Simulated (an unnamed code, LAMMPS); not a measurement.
# Glassy 96B2O3-4CaO (mol %) (117 atoms) in motion

How do the atoms of glassy 96B2O3-4CaO (mol %) (117 atoms) move, and what local order do they keep?

Main program and level: unnamed code; Kohn-Sham DFT, PBEsol, PAW (set soft_2), plane waves.

## 1. The starting structure

The cell holds 117 atoms: 46 B, 1 Ca and 70 O. Its edges and angles: a = 11.131 Å, b = 11.131 Å, c = 11.131 Å, α = 90.0°, β = 90.0°, γ = 90.0°. 117 atoms (46 B, 1 Ca, 70 O) placed at random at 1.97 g/cm³, melted at 3000 K for 20 ps at fixed volume with the Buckingham and Coulomb pair potential of Guillot and Sator (Geochim. Cosmochim. Acta 71, 1249 (2007)) with the boron terms of Wang et al. (J. Non-Cryst. Solids 498, 294 (2018)). Quenched from 3000 K to 300 K at 1000 K/ps and fixed volume, held 10 ps at zero pressure, then minimised at fixed cell.

Before any run, some limits are plain. The quench rate of 1000 K/ps is orders of magnitude faster than experiment, which tends to freeze in extra defects. The network of bonds at the start is that of the classical potential that made the cell. Sampling is at Γ alone, for a cell whose shortest periodic width is 11 Å.

## 2. The classical run that made the cell

A classical potential makes the cell.

This step: classical MD, Buckingham and Coulomb pair potential of Guillot and Sator (Geochim. Cosmochim. Acta 71, 1249 (2007)) with the boron terms of Wang et al. (J. Non-Cryst. Solids 498, 294 (2018)) (LAMMPS 22 Jul 2025 - Update 4).

File in.lmp:

```
# melt-quench of B46Ca1O70
units metal
atom_style charge
boundary p p p
region box block 0 11.1882 0 11.1882 0 11.1882
create_box 3 box
mass 1 10.8100   # B
mass 2 40.0780   # Ca
mass 3 15.9990   # O
create_atoms 1 random 46 714032 NULL overlap 1.5 maxtry 2000
create_atoms 2 random 1 714039 NULL overlap 1.5 maxtry 2000
create_atoms 3 random 70 714046 NULL overlap 1.5 maxtry 2000
pair_style buck/coul/long 9.0
pair_coeff * * 0.0 1.0 0.0
pair_coeff 1 3 206941.81 0.124 35.0018   # B-O
pair_coeff 2 3 155667.70 0.178 42.2597   # Ca-O
pair_coeff 3 3 9022.79 0.265 85.0921   # O-O
pair_coeff 1 1 484.40 0.35 0.0   # B-B
set type 1 charge 1.4175
set type 2 charge 0.945
set type 3 charge -0.945
kspace_style pppm 1.0e-4
neigh_modify delay 0 every 1 check yes
thermo_style custom step time temp pe press density
thermo_modify norm yes
timestep 0.001
thermo 100
min_style cg
minimize 1e-4 1e-4 200 2000
reset_timestep 0
velocity all create 3000 714033 mom yes dist gaussian
fix lim all nve/limit 0.05
fix lan all langevin 3000 3000 0.1 714034 zero yes
thermo 500
# [... 11 lines left out ...]
thermo 3333
fix md all npt temp 300 300 0.1 iso 0 0 1
run 10000 post no
unfix md
thermo 100
min_style cg
minimize 0 1e-3 2000 20000
write_dump all custom glass.dump id type xs ys zs modify sort id
```

On the command line:

```bash
> lmp -in in.lmp -log none -nocite
```

Numbers of over 12 decimals in the logs are rounded to 6 here.

The log of the run:

```text
LAMMPS (22 Jul 2025 - Update 4)
Created orthogonal box = (0 0 0) to (11.1882 11.1882 11.1882)
Created 46 atoms
Created 1 atoms
Created 70 atoms
PPPM initialization ...
  G vector (1/distance) = 0.32344326
  grid = 9 9 9
  estimated relative force accuracy = 7.5586921e-05
   Step          Time           Temp          PotEng         Press         Density
         0   0              0              1.373413       1411970.7      1.9649936
       100   0.1            0             -11.450957     -28704.97       1.9649936
       127   0.127          0             -11.527795     -17627.161      1.9649936
127 steps with 117 atoms
Minimization stats:
  Stopping criterion = energy tolerance
  Energy initial, next-to-last, final =
      1.37341299656232  -11.5266617838152  -11.5277947761809
  Force two-norm initial, final = 487.81988 4.8592548
  Iterations, force evaluations = 127 215
[... 12 lines left out ...]
[... 2 lines left out ...]
20000 steps with 117 atoms
   Step          Time           Temp          PotEng         Press         Density
[... 12 lines left out ...]
2700 steps with 117 atoms
   Step          Time           Temp          PotEng         Press         Density
[... 3 lines left out ...]
     33330   33.33          311.03        -11.722874     -1321.0064      2.0333135
     33700   33.7           302.69505     -11.725764     -20189.479      1.9952343
10000 steps with 117 atoms
   Step          Time           Temp          PotEng         Press         Density
     33700   33.7           302.69505     -11.725763     -20188.643      1.9952343
     33771   33.771         302.69505     -11.76282      -5221.4441      1.9952343
71 steps with 117 atoms
Minimization stats:
  Stopping criterion = linesearch alpha is zero
  Energy initial, next-to-last, final =
     -11.7257630804725  -11.7628196030689  -11.7628196030689
  Force two-norm initial, final = 22.72675 0.14275012
  Iterations, force evaluations = 71 171
```

## 3. Single point at the start

A single point comes first, to see the forces before anything moves.

File input.yaml:

```yaml
crystal:
  lattice:
    - [11.13139, 0.0, 0.0]
    - [0.0, 11.13139, 0.0]
    - [0.0, 0.0, 11.13139]
  atoms:
    - { symbol: B, position: [0.29335, 0.07234, 0.71325] }
    - { symbol: B, position: [0.96791, 0.99611, 0.62826] }
    - { symbol: B, position: [0.23014, 0.32969, 0.56512] }
    - { symbol: B, position: [0.79163, 0.2946, 0.75312] }
    - { symbol: B, position: [0.57508, 0.25932, 0.18027] }
    - { symbol: B, position: [0.32516, 0.24564, 0.16392] }
    - { symbol: B, position: [0.24671, 0.5148, 0.73111] }
    - { symbol: B, position: [0.64165, 0.5356, 0.62042] }
    - { symbol: B, position: [0.72671, 0.43377, 0.94042] }
    - { symbol: B, position: [0.60815, 0.60532, 0.85057] }
    - { symbol: B, position: [0.25322, 0.67193, 0.55273] }
    - { symbol: B, position: [0.68193, 0.87398, 0.3228] }
    - { symbol: B, position: [0.52448, 0.01689, 0.42442] }
    - { symbol: B, position: [0.34632, 0.9084, 0.53592] }
    - { symbol: B, position: [0.90569, 0.80471, 0.03147] }
    - { symbol: B, position: [0.99986, 0.14382, 0.03453] }
    - { symbol: B, position: [0.42697, 0.21653, 0.8483] }
    - { symbol: B, position: [0.72632, 0.95573, 0.9714] }
    - { symbol: B, position: [0.5914, 0.50851, 0.28703] }
    - { symbol: B, position: [0.12313, 0.85625, 0.30086] }
    - { symbol: B, position: [0.01298, 0.61813, 0.52201] }
    - { symbol: B, position: [0.08636, 0.00183, 0.84262] }
    - { symbol: B, position: [0.2031, 0.44292, 0.24738] }
    - { symbol: B, position: [0.94181, 0.47108, 0.70723] }
    - { symbol: B, position: [0.52747, 0.84002, 0.86004] }
    - { symbol: B, position: [0.3698, 0.19303, 0.43923] }
    - { symbol: B, position: [0.4858, 0.8024, 0.21622] }
    - { symbol: B, position: [0.97623, 0.40422, 0.31065] }
    - { symbol: B, position: [0.72694, 0.18562, 0.3553] }
    - { symbol: B, position: [0.36531, 0.88916, 0.03888] }
    - { symbol: B, position: [0.23362, 0.07706, 0.26845] }
    - { symbol: B, position: [0.12399, 0.85324, 0.0099] }
    - { symbol: B, position: [0.63578, 0.17624, 0.96991] }
    - { symbol: B, position: [0.44628, 0.53699, 0.47364] }
    - { symbol: B, position: [0.78385, 0.48401, 0.4329] }
    - { symbol: B, position: [0.2876, 0.67237, 0.26204] }
    - { symbol: B, position: [0.60786, 0.91087, 0.65581] }
    - { symbol: B, position: [0.94933, 0.13402, 0.26974] }
    - { symbol: B, position: [0.82154, 0.81325, 0.6487] }
    - { symbol: B, position: [0.90513, 0.78755, 0.39363] }
    - { symbol: B, position: [0.90286, 0.35492, 0.0772] }
    - { symbol: B, position: [0.34478, 0.43321, 0.93116] }
    - { symbol: B, position: [0.89709, 0.6642, 0.83514] }
    - { symbol: B, position: [0.69483, 0.13463, 0.5959] }
    - { symbol: B, position: [0.05492, 0.17756, 0.48119] }
    - { symbol: B, position: [0.54197, 0.51292, 0.04446] }
    - { symbol: Ca, position: [0.28237, 0.82271, 0.77148] }
    - { symbol: O, position: [0.98908, 0.52869, 0.60676] }
    - { symbol: O, position: [0.24275, 0.864, 0.04718] }
    - { symbol: O, position: [0.02632, 0.1801, 0.35851] }
    - { symbol: O, position: [0.1272, 0.26393, 0.53601] }
    - { symbol: O, position: [0.48013, 0.1336, 0.43822] }
    - { symbol: O, position: [0.81718, 0.8937, 0.03169] }
    - { symbol: O, position: [0.99538, 0.00511, 0.74982] }
    - { symbol: O, position: [0.42128, 0.88035, 0.9268] }
    - { symbol: O, position: [0.57794, 0.50514, 0.16262] }
    - { symbol: O, position: [0.29152, 0.79787, 0.55171] }
    - { symbol: O, position: [0.64442, 0.24939, 0.28403] }
    - { symbol: O, position: [0.6305, 0.52138, 0.94836] }
    - { symbol: O, position: [0.71938, 0.17873, 0.4807] }
    - { symbol: O, position: [0.79127, 0.83021, 0.36312] }
    - { symbol: O, position: [0.26918, 0.49526, 0.85306] }
    - { symbol: O, position: [0.70471, 0.51695, 0.34026] }
    - { symbol: O, position: [0.00731, 0.84275, 0.34637] }
    - { symbol: O, position: [0.95186, 0.25872, 0.0124] }
    - { symbol: O, position: [0.62927, 0.02816, 0.61488] }
    - { symbol: O, position: [0.17258, 0.9702, 0.28311] }
    - { symbol: O, position: [0.20308, 0.03575, 0.7914] }
    - { symbol: O, position: [0.33737, 0.59689, 0.48447] }
    - { symbol: O, position: [0.82694, 0.13626, 0.29703] }
    - { symbol: O, position: [0.23223, 0.41634, 0.65488] }
    - { symbol: O, position: [0.25207, 0.34509, 0.18561] }
    - { symbol: O, position: [0.5375, 0.17675, 0.89189] }
    - { symbol: O, position: [0.63848, 0.89305, 0.90713] }
    - { symbol: O, position: [0.01118, 0.08049, 0.54746] }
    - { symbol: O, position: [0.69757, 0.82555, 0.63253] }
    - { symbol: O, position: [0.44957, 0.25432, 0.17942] }
    - { symbol: O, position: [0.2811, 0.13648, 0.36941] }
    [... 33 atom lines left out ...]
    - { symbol: O, position: [0.9214, 0.68263, 0.46307] }
    - { symbol: O, position: [0.81707, 0.43005, 0.02549] }
    - { symbol: O, position: [0.93401, 0.36736, 0.1978] }
    - { symbol: O, position: [0.19873, 0.75777, 0.28429] }
    - { symbol: O, position: [0.37091, 0.31225, 0.90782] }
    - { symbol: O, position: [0.89296, 0.35591, 0.71143] }
kpoints:
  mp_grid: { grid: [1, 1, 1] }
hamiltonian:
  xc: pbesol
scf:
  occupations: { method: fermi_dirac, width: 0.078 }
output:
  forces: true
  stress: true
```

On the command line:

```bash
> dft run input.yaml --threads 4 --pin off --max-ram 8192MiB --backend cpu --events-out ev --progress --plain --runs-dir out
```

The log of the run:

```text
Engine: dft, aarch64-unknown-linux-gnu
Pseudopotentials: kind: paw
Pseudopotential: B, paw, valence charge 3, recommended cutoff 420 eV (normal), B.paw
Pseudopotential: Ca, paw, valence charge 10, recommended cutoff 420 eV (normal), Ca.paw
Pseudopotential: O, paw, valence charge 6, recommended cutoff 420 eV (normal), O.paw
[... 3 lines on functional and potentials left out ...]
Crystal: 117 atoms, lattice volume = 1379.267 Å³
Basis set: ecut = 420 eV, 26961 PW (Γ), exchange–correlation on 150×150×150 points (8 copies of the dense FFT grid, shifted against one another)
Bands: 401, of which v1, the nominal top of the filled ones, is band 284 counted from 1 (283 counted from 0)
Symmetry: 1 space group operations
Space group: P1 (ITA 1), of the structure as read, at distance tolerance 1.1e-4 Å
k-points: 1
[... 10 lines on functional and potentials left out ...]
Initial density: superposition of atomic densities (neutral atoms: chi_scale 0, normalization atom), corrected by the library's trained network
Initial wavefunctions: pseudopotential atomic-orbital guess
Functional: x = pbesol(κ = 0.804, μ = 0.123457), c = pbesol(β = 0.046)
SCF iter   1: F=—  HF=-48162.024689 eV  |F-HF|=—  |Δ(HF+E_count)|=         —  Δρ=1.22e-2  dr2=1.64e0  ethr=1.77e-3  ⟨swp⟩=7.0  Hψ=1968  notcnv=0  defer=60
preconditioner: auto → Resta (q_TF=auto, 2.353 Å⁻¹)  ε∞=3.1  [insulator: Δε(μ)=3.661 eV  Ē_g=16.413 eV  σ=0.078 eV  W_gap=1.00  n_scr=304 (ndim 8)  ℏωp=23.8 eV  f_vac=0.192  D(μ)=0.00/eV (n_scr^D=0)  ε∞_Penn≈3.1]
SCF iter   2: F=—  HF=-48161.597046 eV  |F-HF|=—  |Δ(HF+E_count)|=   4.28e-1  Δρ=2.61e-3  dr2=6.91e-2  ethr=2.89e-4  ⟨swp⟩=2.0  Hψ=678  notcnv=0  defer=111
SCF iter   3: F=—  HF=-48161.593951 eV  |F-HF|=—  |Δ(HF+E_count)|=   3.09e-3  Δρ=1.25e-3  dr2=2.40e-2  ethr=1.22e-5  ⟨swp⟩=2.0  Hψ=435  notcnv=0  defer=39
automatic band count: iteration 3 solves 329 bands in place of 401: the levels show a gap, and the empty bands left out lie too high to hold charge; the band table lists the bands solved (type scf.n_extra_bands for more)
SCF iter   4: F=—  HF=-48161.593652 eV  |F-HF|=—  |Δ(HF+E_count)|=   2.99e-4  Δρ=4.91e-4  dr2=2.80e-3  ethr=4.22e-6  ⟨swp⟩=2.0  Hψ=500  notcnv=0  defer=39
SCF iter   5: F=—  HF=-48161.593379 eV  |F-HF|=—  |Δ(HF+E_count)|=   2.74e-4  Δρ=1.50e-4  dr2=3.09e-4  ethr=4.93e-7  ⟨swp⟩=2.0  Hψ=573  notcnv=0  defer=39
SCF iter   6: F=—  HF=-48161.593560 eV  |F-HF|=—  |Δ(HF+E_count)|=   1.81e-4  Δρ=4.89e-5  dr2=3.26e-5  ethr=5.43e-8  ⟨swp⟩=2.0  Hψ=498  notcnv=0  defer=39
SCF iter   7: F=—  HF=-48161.590574 eV  |F-HF|=—  |Δ(HF+E_count)|=   2.99e-3  Δρ=2.56e-5  dr2=7.36e-6  ethr=5.75e-9  ⟨swp⟩=2.0  Hψ=612  notcnv=0  defer=39
SCF iter   8: F=—  HF=-48161.590576 eV  |F-HF|=—  |Δ(HF+E_count)|=   2.18e-6  Δρ=7.34e-6  dr2=7.07e-7  ethr=1.30e-9  ⟨swp⟩=2.0  Hψ=573  notcnv=0  defer=39
SCF iter   9: F=—  HF=-48161.590577 eV  |F-HF|=—  |Δ(HF+E_count)|=   9.72e-7  Δρ=3.10e-6  dr2=1.23e-7  ethr=1.76e-11  ⟨swp⟩=5.0  Hψ=1114  notcnv=0
SCF iter  10: F=-48161.590577 eV  HF=-48161.590577 eV  |F-HF|=9.15e-9  |Δ(HF+E_count)|=   7.71e-8  Δρ=1.34e-6  dr2=2.23e-8  ethr=1.76e-11  ⟨swp⟩=4.0  Hψ=1110  notcnv=0
SCF 1 converged in 10 iterations: F = -48161.590577 eV  dr2 = 2.23e-8
  greatest PAW one-centre occupation: 0.995 electrons in one spin orbital (limit 2), on the Ca atom at site 46 (counted from 0), in its partial waves of l = 0
SCF converged after 10 iterations
Free energy (F): -48161.590577 eV
Harris-Foulkes:  -48161.590577 eV  (|F-HF|=9.15e-9)
Internal energy: -48161.590577 eV  (E = F + TS)
E sigma→0 (E₀):  -48161.590577 eV
Fermi energy:    3.648330 eV
--- Per-component energies (eV) ---
  E_band       = -3730.927221
  E_kinetic    = 14700.756561
  E_local      = -42039.555008  (includes V_loc(G=0)·N_el)
  E_nonlocal   = 3983.585109
  E_hartree    = 15349.840083
  E_xc         = -6591.317927
  E_vxc        = -8314.023345  (∫ρ·V_xc dr)
  E_paw        = -15035.579935  (= ΣΔE_a)
  E_vpaw       = -2761.549118  (= ΣTr[D̂ρ^β])
  E_aug_tail   = 0.179040  (compensation charges beyond the density's cutoff)
  E_ewald      = -18532.764151
  E_core_change = 3.265651  (= ΣΔE_core)
  E_smearing   = -0.000000  (= −TS)
  E_closure    = -0.000000  (closes the sum)
  Σ components = -48161.590577   (vs F -48161.590577, Δ=0.00e0)
--- Forces (eV/Å), atoms counted from 1 ---
  atom   1  B     -0.69579868    -0.41222484     1.41953739
  atom   2  B      1.02993708     0.25284539     1.83085318
  atom   3  B     -0.38731855    -0.88392681    -0.27365070
  atom   4  B      0.37937631     1.01970957    -1.07873347
  atom   5  B     -0.11746414    -1.56185511    -0.31579543
  atom   6  B      0.10402433     0.11889599     2.08892095
  atom   7  B      0.93509635    -0.61459895    -1.47950019
  atom   8  B     -1.24524598    -0.16441945    -1.88502679
  atom   9  B      3.77036335    -3.17280644    -0.14358040
  atom  10  B     -1.55562557     2.94825378    -3.23031284
  atom  11  B     -0.39054994    -1.88631266    -0.48662009
  atom  12  B     -0.91494302    -0.73813505     0.68230557
  atom  13  B     -1.47854658    -0.24452178     0.04772805
  atom  14  B      0.71439773    -0.03599361     0.07230241
[...]
atom 116  O     -0.34481900     0.58903880     0.19628525
  atom 117  O      0.15643763    -0.17344972    -0.31138826
  max |Σ_I F_I| component: 2.52e-5 eV/Å
--- Stress (GPa, compression-positive) ---
      -12.947674       0.834280       0.264148
        0.834292     -10.231575      -1.355043
        0.264165      -1.355042     -10.341276
  P = ⅓ Tr σ = -11.1735 GPa (-111.735 kbar)
```

It took 17 s on 4 threads of Arm Neoverse V1, shared host; peak memory 1.7 GiB; 63 s of CPU time.

Reading the cycles: dr2 is the Hartree energy of the density residual (eV), the measure of convergence; HF is the Harris–Foulkes estimate of the energy, which meets the free energy F at convergence.

Read from the output:

| Item | Value |
| --- | --- |
| free energy | -48161.5906 eV |
| free energy per atom | -411.6375 eV/atom |
| SCF cycles | 10 |
| pressure | -11.17 GPa |
| r.m.s. force component | 0.8821 eV/Å |
| longest force | 4.93 eV/Å |
| Fermi energy | 3.648 eV |

The r.m.s. force component of 0.88 eV/Å and the pressure of -11 GPa set the starting point.

Neighbours are counted within 1.83 Å (O-B), 2.83 Å (O-Ca).

Length of the force by element and coordination:

```csv
element,coordination,atoms,mean length of the force (eV/Å),spread,least,most
B,all,46,1.88,0.945,0.524,4.93
B,3,43,1.87,0.956,0.524,4.93
B,4,3,2.07,0.742,1.20,3.01
Ca,all,1,0.411,0,0.411,0.411
O,all,70,0.841,0.533,0.175,3.12
O,2,62,0.804,0.507,0.175,3.12
O,3,8,1.13,0.628,0.237,1.99
```

(Continued in part 2 of 3.)

[Logs are printed without paths, hosts, clocks, repeated set-up lines and the standing remarks that a program may print on its own settings, such as how far it seeks lower states.]

[Hosts, paths, dates, database ids (printed as entryN), source tags and the programs' standing remarks are cut or masked in the printed files.]
